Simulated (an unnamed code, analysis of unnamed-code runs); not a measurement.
## V_O (site 2) in Li3VO4 (Pmn2_1): configuration coordinates and capture (+1/0)

Aim: the energy curves of two charge states of V_O (site 2) in Li3VO4 (Pmn2_1) along the line between their structures, and what follows for transitions and capture. Model: a cell of 64 host atoms with 1 O taken out, both states relaxed beforehand.

Program: the unnamed code. Level of theory: plane-wave PAW DFT, LDA; two charge states of a defect supercell on the line between their minima, with what follows for optical transitions and capture. Results are calculated unless marked as measured.

### Step 1. Starting point

The cell holds 63 atoms: 24 Li, 8 V and 31 O. Its edges and angles: a = 9.480 Å, b = 9.480 Å, c = 9.480 Å, α = 98.5°, β = 111.6°, γ = 119.0°. It derives from Li3VO4 (space group Pmn2_1). Nearest the centre at fractional (0.373, 0.555, 0.318): V30 at 1.90 Å, Li10 at 2.00 Å, Li5 at 2.01 Å, Li20 at 2.09 Å, O62 at 2.75 Å, O50 at 2.80 Å, O45 at 2.81 Å, Li17 at 2.90 Å.

The host's dielectric constants go in as inputs: (3.25, 3.13, 3.33) for the electrons alone, (6.65, 6.29, 7.70) with the ions, from a response run on this crystal (DFPT, PBEsol) at that run's own cell.

The cell's shortest repeat is 9.5 Å.

Found beforehand by place-levels on the two relaxed states: the level (+1/0) lies 2.65 eV above the valence top of a gap of 4.10 eV (LDA).

### Step 2. Charge 0 at its own minimum

This point is the zero of the line: the relaxed structure of the state that holds the electron.

The input, cc1.q0.l0/input.yaml:

```yaml
crystal:
  lattice:
    - [-6.18849639, 5.3281041, 4.81457782]
    - [6.18849639, -5.3281041, 4.81457782]
    - [6.18849639, 5.3281041, -4.81457782]
  atoms:
    - { symbol: Li, position: [0.33834336249, 0.12662088462, 0.45775203652] }
    - { symbol: Li, position: [0.34140724172, 0.62857061919, 0.95719011104] }
    - { symbol: Li, position: [0.83994903725, 0.12699459924, 0.95794848827] }
    - { symbol: Li, position: [0.83872516814, 0.62820919671, 0.45717999726] }
    - { symbol: Li, position: [0.41713690742, 0.3685216151, 0.28614982054] }
    - { symbol: Li, position: [0.42218862586, 0.88151904451, 0.79378932585] }
    - { symbol: Li, position: [0.92372091133, 0.38132152037, 0.79485494256] }
    - { symbol: Li, position: [0.92276699339, 0.87989046981, 0.29236419249] }
    - { symbol: Li, position: [0.42215992543, 0.12699707235, 0.03927466496] }
    - { symbol: Li, position: [0.41711601307, 0.62956666228, 0.54716182582] }
    - { symbol: Li, position: [0.92277489264, 0.12898469834, 0.5415094243] }
    - { symbol: Li, position: [0.92367333373, 0.62740357073, 0.04098904688] }
    - { symbol: Li, position: [0.3383530413, 0.37920800499, 0.7103439815] }
    - { symbol: Li, position: [0.34143177197, 0.8828604315, 0.21147484851] }
    - { symbol: Li, position: [0.83990836639, 0.38057474876, 0.21156055471] }
    - { symbol: Li, position: [0.83870553652, 0.88011878605, 0.70913537021] }
    - { symbol: Li, position: [0.09116440637, 0.25341219797, 0.33635239537] }
    - { symbol: Li, position: [0.09012998777, 0.75399696669, 0.8347001863] }
    - { symbol: Li, position: [0.5924794852, 0.2555432227, 0.83554546468] }
    - { symbol: Li, position: [0.60359984391, 0.7706862978, 0.33152923032] }
    - { symbol: Li, position: [0.1710482806, 0.25316314655, 0.91588500228] }
    - { symbol: Li, position: [0.17103455172, 0.75380985867, 0.41653056867] }
    - { symbol: Li, position: [0.67166168993, 0.25576527902, 0.41579783478] }
    - { symbol: Li, position: [0.67162271614, 0.75446268939, 0.91448369243] }
    - { symbol: V, position: [0.0843729204, -0.00275825161, 0.08378214194] }
    - { symbol: V, position: [0.08439194653, 0.49918740336, 0.58571524523] }
    - { symbol: V, position: [0.58517821867, -0.00088803116, 0.58410682347] }
    - { symbol: V, position: [0.58516559684, 0.49967346358, 0.08468605095] }
    - { symbol: V, position: [0.16626895196, -0.00086362731, 0.66576255889] }
    - { symbol: V, position: [0.14289071181, 0.49390456065, 0.14763571571] }
    - { symbol: V, position: [0.66783300548, 0.00179612372, 0.16465758085] }
    - { symbol: V, position: [0.66373751419, 0.4990443258, 0.66329606368] }
    - { symbol: O, position: [0.21547134632, 0.16594184111, 0.27361359695] }
    - { symbol: O, position: [0.21640365096, 0.66873661149, 0.77430902734] }
    - { symbol: O, position: [0.71683914714, 0.16672526209, 0.77398688659] }
    - { symbol: O, position: [0.71531920539, 0.66867588061, 0.27459733814] }
    - { symbol: O, position: [0.41047315285, 0.32167746399, 0.0846114589] }
    - { symbol: O, position: [0.41048577427, 0.82449509175, 0.58741339045] }
    - { symbol: O, position: [0.90894048844, 0.32291584182, 0.58632835572] }
    - { symbol: O, position: [0.90890406853, 0.82117488019, 0.08458582944] }
    - { symbol: O, position: [0.21550412513, 0.44047049108, 0.54812026295] }
    - { symbol: O, position: [0.21639744936, 0.94067674759, 0.04624866422] }
    - { symbol: O, position: [0.71680023681, 0.4414214301, 0.04872037683] }
    - { symbol: O, position: [0.71531391509, 0.93932633178, 0.54526377115] }
    - { symbol: O, position: [0.15268117727, 0.44150643341, 0.97394489041] }
    - { symbol: O, position: [0.14512129907, 0.94046904344, 0.47638719281] }
    - { symbol: O, position: [0.64157423166, 0.44081182878, 0.47293798749] }
    - { symbol: O, position: [0.64628513726, 0.9412449698, 0.97526827338] }
    - { symbol: O, position: [0.1451327019, 0.16737130101, 0.70330499934] }
    - { symbol: O, position: [0.15270967669, 0.67739980806, 0.20984900126] }
    - { symbol: O, position: [0.64626654503, 0.16962442741, 0.20366373546] }
    - { symbol: O, position: [0.64155853952, 0.6672274024, 0.69938157326] }
    - { symbol: O, position: [0.37329625569, 0.05431168054, 0.81758799057] }
    - { symbol: O, position: [0.87148950709, 0.05186763499, 0.31823130946] }
    - { symbol: O, position: [0.87040022122, 0.55384413894, 0.81514238994] }
    - { symbol: O, position: [0.48933073889, 0.05635235085, 0.43401620051] }
    - { symbol: O, position: [0.48930655333, 0.55391630829, 0.93160483054] }
    - { symbol: O, position: [0.98692230246, 0.05192869719, 0.93200900037] }
    - { symbol: O, position: [0.986917825, 0.55350719767, 0.43358880959] }
    - { symbol: O, position: [0.48825706865, 0.32278751341, 0.6640719332] }
    - { symbol: O, position: [0.48879390629, 0.82584676209, 0.16156279851] }
    - { symbol: O, position: [0.9900543913, 0.32002750232, 0.1686433396] }
    - { symbol: O, position: [0.9888908674, 0.82282939299, 0.66467427469] }
  host:
    repeats: [1, 1, 1]
    atoms:
      - { symbol: Li, position: [0.33902081, 0.12914488, 0.45730093] }
      - { symbol: Li, position: [0.33902081, 0.62914488, 0.95730093] }
      # ... 62 more atoms of the perfect host
basis:
  ecutwfc: 420
  xc_grid: 2
hamiltonian:
  xc: lda
kpoints:
  mp_grid: { grid: [1, 1, 1] }
scf:
  occupations: { method: fermi_dirac, width: 0.01 }
  max_iter: 100
output:
  forces: true
  charged_corrections:
    epsilon: [3.25, 3.13, 3.33]
    static_epsilon: [6.65, 6.29, 7.7]
    defect_position: [0.372657, 0.555013, 0.317644]
  eigenvalues: true
checkpoint:
  read: "../q0.relax_smeared.run"
  write: "../cc1.q0.l0.run"
  compress: false
  write_wavefunctions: false
  write_every: 100000
```

Launch:

```bash
$ dft run input.yaml --threads 4 --pin off --max-ram 7536MiB --backend cpu --events-out ev --progress --plain --runs-dir out
```

Numbers of over 12 decimals in the logs are rounded to 6 here.

The program printed:

```text
[... repeated set-up lines and file paths are left out, and long positions are rounded to six places ...]
Engine: dft, aarch64-unknown-linux-gnu
Pseudopotentials: kind: paw
Pseudopotential: Li, paw, valence charge 3, recommended cutoff 420 eV (normal), Li.paw
Pseudopotential: V, paw, valence charge 13, recommended cutoff 420 eV (normal), V.paw
Pseudopotential: O, paw, valence charge 6, recommended cutoff 420 eV (normal), O.paw
Functional definition: SPW92
  exchange = slater_x
  correlation = pw_c
Crystal: 63 atoms, lattice volume = 635.003 Å³
Basis set: ecut = 420 eV, 12421 PW (Γ), exchange–correlation on 128×128×128 points (8 copies of the dense FFT grid, shifted against one another)
Bands: 244, of which v1, the nominal top of the filled ones, is band 181 counted from 1 (180 counted from 0)
Symmetry: 1 space group operations
Space group: P1 (ITA 1), of the structure as read, at distance tolerance 8.6e-5 Å
k-points: 1
Non-local potential: Li, projectors of the file, l = 0: 3, l = 1: 2, l = 2: 1
Non-local potential: V, projectors of the file, l = 0: 3, l = 1: 2, l = 2: 3, l = 3: 1
Non-local potential: O, projectors of the file, l = 0: 2, l = 1: 2, l = 2: 1
PAW form: soft (Blöchl's): semilocal exchange-correlation on the pseudo side does not see the compensation charge
PAW frozen core: V, regenerated for the run's functional, and the local potential with it (the file was generated under x = pbe(κ = 0.804, μ = 0.219515), c = pbe(β = 0.066725))
PAW frozen core: O, regenerated for the run's functional, and the local potential with it (the file was generated under x = pbe(κ = 0.804, μ = 0.219515), c = pbe(β = 0.066725))
PAW one-centre angular grid: Li, 110 points (default); XC on 64 Gauss nodes
PAW one-centre angular grid: V, 590 points (default); XC on 64 Gauss nodes
PAW one-centre angular grid: O, 110 points (default); XC on 64 Gauss nodes
Initial density: read from a saved state, or passed on in memory by an earlier SCF of this step, an earlier step, the calling program or the single point that the run made first
Initial wavefunctions: those read from a saved state, or passed on in memory by an earlier step or the calling program
Functional: x = slater, c = lda
SCF iter   1: F=—  HF=-45007.521350 eV  |F-HF|=—  |Δ(HF+E_count)|=         —  Δρ=3.41e-6  dr2=9.20e-8  ethr=8.03e-11  ⟨swp⟩=3.0  Hψ=595  notcnv=0
preconditioner: auto → Resta (q_TF=auto, 2.484 Å⁻¹)  ε∞=4.9  [insulator: Δε(μ)=1.141 eV  Ē_g=11.793 eV  σ=0.010 eV  W_gap=1.00  n_scr=162 (ndim 8)  ℏωp=23.3 eV  f_vac=0.025  D(μ)=0.00/eV (n_scr^D=0)  ε∞_Penn≈4.9]
SCF iter   2: F=-45007.521350 eV  HF=-45007.521350 eV  |F-HF|=8.11e-8  |Δ(HF+E_count)|=   3.43e-9  Δρ=3.55e-6  dr2=9.77e-8  ethr=2.54e-11  ⟨swp⟩=4.0  Hψ=679  notcnv=0
SCF 1 converged in 2 iterations: F = -45007.521350 eV  dr2 = 9.77e-8
  greatest PAW one-centre occupation: 1.000 electrons in one spin orbital (limit 2), on the Li atom at site 1 (counted from 0), in its partial waves of l = 0
SCF converged after 2 iterations
Free energy (F): -45007.521350 eV
Harris-Foulkes:  -45007.521350 eV  (|F-HF|=8.11e-8)
Internal energy: -45007.521350 eV  (E = F + TS)
E sigma→0 (E₀):  -45007.521350 eV
Fermi energy:    6.710725 eV
--- Per-component energies (eV) ---
  E_band       = -4814.812178
  E_kinetic    = 8663.921460
  E_local      = -28366.744817  (includes V_loc(G=0)·N_el)
  E_nonlocal   = 397.779588
  E_hartree    = 11014.253843
  E_xc         = -3551.290001
  E_vxc        = -4560.324732  (∫ρ·V_xc dr)
  E_paw        = -13483.303712  (= ΣΔE_a)
  E_vpaw       = -2978.034076  (= ΣTr[D̂ρ^β])
  E_aug_tail   = 0.079199  (compensation charges beyond the density's cutoff)
  E_ewald      = -19687.990673
  E_core_change = 5.773764  (= ΣΔE_core)
  E_smearing   = -0.000000  (= −TS)
  E_closure    = -0.000000  (closes the sum)
  Σ components = -45007.521350   (vs F -45007.521350, Δ=0.00e0)
--- Forces (eV/Å), atoms counted from 1 ---
  atom   1  Li    -0.00125948     0.00020432    -0.00052287
  atom   2  Li    -0.00103242    -0.00018701     0.00059790
  [... 2 atoms left out ...]
  atom   5  Li    -0.00075314    -0.00116685    -0.00140711
  [... 4 atoms left out ...]
  atom  10  Li     0.00203701    -0.00093163    -0.00001740
  [... 6 atoms left out ...]
  atom  17  Li    -0.00023440    -0.00267199    -0.00068377
  [... 2 atoms left out ...]
  atom  20  Li    -0.00004527    -0.00071683    -0.00121816
  [... 9 atoms left out ...]
  atom  30  V     -0.00036860    -0.00038431    -0.00061063
  [... 13 atoms left out ...]
  atom  44  O     -0.00175256     0.00188799     0.00044480
  atom  45  O     -0.00014337    -0.00076562    -0.00074487
  [... 4 atoms left out ...]
  atom  50  O     -0.00088975    -0.00156768    -0.00152106
  [... 10 atoms left out ...]
  atom  61  O     -0.00001744     0.00184129    -0.00220180
  atom  62  O      0.00057384     0.00117476     0.00058067
  [... 1 atom left out ...]
  max |Σ_I F_I| component: 2.30e-5 eV/Å
--- Band table (eV) ---
  k-point 0: bands = ["-59.2602", "-59.2533", "-59.2530", "-59.2498", [... 236 left out ...] "13.6792", "13.9622", "14.0632", "14.1524"]
```

The job ended after 2.9 s (4 threads of Arm Neoverse V1, shared host; peak memory 0.73 GiB).

### Step 3. Points between and beyond the minima

The two minima differ in many coordinates; the straight line between them reduces these to one, along which both energy curves can be drawn. Points beyond both ends test how harmonic the wells are.

Structures on the straight line R(λ) = R₀ + λ (R₁ − R₀), with the centre of mass held: λ = 0 is the minimum of charge 0, λ = 1 that of charge +1. Each run starts from a saved state.

One of them, charge +1, moment 1, at λ = -1:

The input cc1.qp1_M1.lm1/input.yaml repeats cc1.q0.l0/input.yaml but for the atoms, which stand at λ = -1, and these sections:

```yaml
total_charge: 1
magnetization:
  spin_polarized: true
  initial_magnetization: 1
  spin_locking: { lock_magnetization: hard }
output:
  forces: true
  charged_corrections:
    epsilon: [3.25, 3.13, 3.33]
    static_epsilon: [6.65, 6.29, 7.7]
    defect_position: [0.372657, 0.555013, 0.317644]
checkpoint:
  read: "../qp1_M1.relax_smeared.run"
  write: "../cc1.qp1_M1.lm1.run"
  compress: false
  write_wavefunctions: false
  write_every: 100000
```

The program printed:

```text
[...]
Warning: checkpoint.read: the run can stay near the saved state's solution: 63 site(s) moved relative to the saved geometry (max |Δs| = 9.553e-2 fractional); [...]
[...]
Crystal: 63 atoms, lattice volume = 635.003 Å³
Basis set: ecut = 420 eV, 12421 PW (Γ), exchange–correlation on 128×128×128 points (8 copies of the dense FFT grid, shifted against one another)
[...]
E_corr1          = +0.746833  (monopole, q²α_M/2ε̄L, of the cell on which ε is isotropic)
  F Makov-Payne    = n/a  (the rows are of the electrons' constant alone; dft place-levels tells what screens the charge)
  no potential alignment in this run, which stands beside a crystal: run the host's input off dft write-host-input, and read the two finished runs by dft place-levels (neither reads a slab, a wire or a sheet, whose cell leaves a vacuum)
--- Band table (eV) ---
[...]
[key lines of the parts left out:]
SCF converged after 14 iterations
Magnetization: 1.0000 μB (181.0000 up, 180.0000 down)
Free energy (F): -45011.752584 eV
Fermi energy:    3.887662 (↑ 4.340756, ↓ 3.883997) eV
```

Elapsed: 15 s, on 4 threads; peak memory 1.2 GiB.

One of them, charge 0, at λ = -1:

The input cc1.q0.lm1/input.yaml has the atoms of cc1.qp1_M1.lm1/input.yaml; these sections differ:

```yaml
checkpoint:
  read: "../q0.relax_smeared.run"
  write: "../cc1.q0.lm1.run"
  compress: false
  write_wavefunctions: false
  write_every: 100000
```

Left out against it: total_charge and magnetization.

The program printed:

```text
[...]
Crystal: 63 atoms, lattice volume = 635.003 Å³
Basis set: ecut = 420 eV, 12421 PW (Γ), exchange–correlation on 128×128×128 points (8 copies of the dense FFT grid, shifted against one another)
Bands: 244, of which v1, the nominal top of the filled ones, is band 181 counted from 1 (180 counted from 0)
Symmetry: 1 space group operations
[...]
k-points: 1
[...]
[... 5 atoms left out ...]
  atom  36  O      0.05415406    -0.24256149    -0.31961151
  [... 7 atoms left out ...]
  atom  44  O     -0.05628953    -0.24241071    -0.31867520
  atom  45  O      1.09604241     0.21808514    -0.57231551
  [... 4 atoms left out ...]
  atom  50  O     -1.09889781     0.21637804    -0.57418145
  [... 11 atoms left out ...]
  atom  62  O      0.00136744    -0.30615111     1.06026206
  [... 1 atom left out ...]
  max |Σ_I F_I| component: 1.44e-5 eV/Å
--- Band table (eV) ---
[...]
[key lines of the parts left out:]
SCF converged after 13 iterations
Free energy (F): -45006.986325 eV
Fermi energy:    6.084523 eV
```

The job ended after 6.1 s (4 threads; peak memory 0.76 GiB; 22 s of CPU time).

Energies over each state's lowest point (eV):

```csv
λ,Q (amu½ Å),"charge +1, moment 1",charge 0
-1,-1.769,1.9101,0.5350
-0.5,-0.885,1.0104,0.1215
0,0.000,0.4256,0.0000
0.25,0.442,0.2349,0.0260
0.5,0.885,0.1034,0.0980
0.75,1.327,0.0259,0.2086
1,1.769,0.0000,0.3534
1.5,2.654,0.1148,0.7538
2,3.539,0.5525,1.4020
```

The 18 points took 3.1 min together, 8 s each at the median.

On a common scale the upper curve is charge +1 with an electron at the conduction bottom, so its minimum is set 1.45 eV (gap less level) over that of charge 0.

### Step 4. Analysis of the line

Each curve is fitted by a parabola E = ½ Ω² Q² through its own minimum; ħΩ is the phonon energy of the one effective mode and S = relaxation energy / ħΩ its Huang–Rhys factor.

ΔQ = 1.769 amu½ Å, ΔR = 0.591 Å, so the mode's mass is 9.0 amu. Point groups read at 0.1 Å tolerance: m (lower state), m (upper state).

```csv
state,ħΩ (meV),relaxation energy (eV),S,largest miss of the parabola (meV)
"charge +1, moment 1",35.5,0.426,12.00,81.2
charge 0,30.8,0.353,11.46,179.1
```

The fit is rough: for the upper state it misses by up to 81 meV, the two points next to the minimum give ħΩ = 33 meV, and relaxation energy and ΔQ alone give 34 meV; for the lower state it misses by up to 179 meV, the two points next to the minimum give ħΩ = 36 meV, and relaxation energy and ΔQ alone give 31 meV.

Move from the lower to the upper state's minimum by atom:

```csv
atom,x (Å),y (Å),z (Å),size
Li20,0.000,0.084,0.392,0.401
Li10,0.156,0.165,-0.043,0.231
Li5,-0.156,0.165,-0.043,0.231
O54,0.000,-0.005,-0.112,0.112
Li17,0.000,0.015,-0.092,0.093
O47,-0.010,0.056,0.015,0.059
O52,0.010,0.056,0.015,0.059
V31,0.000,-0.030,-0.049,0.057
O50,-0.027,-0.040,-0.030,0.057
Li12,0.023,-0.050,-0.012,0.056
Li7,-0.023,-0.050,-0.013,0.057
O45,0.026,-0.040,-0.030,0.056
```

(Part 1 of 3 ends here.)

[Logs are printed without paths, hosts, clocks, repeated set-up lines and the standing remarks that a program may print on its own settings, such as how far it seeks lower states.]

[Hosts, paths, dates, database ids (printed as entryN), source tags and the programs' standing remarks are cut or masked in the printed files.]

[For some hosts the program warned that the k-mesh of the response run may be too coarse for force constants and the static dielectric constant; such warnings are not shown here.]
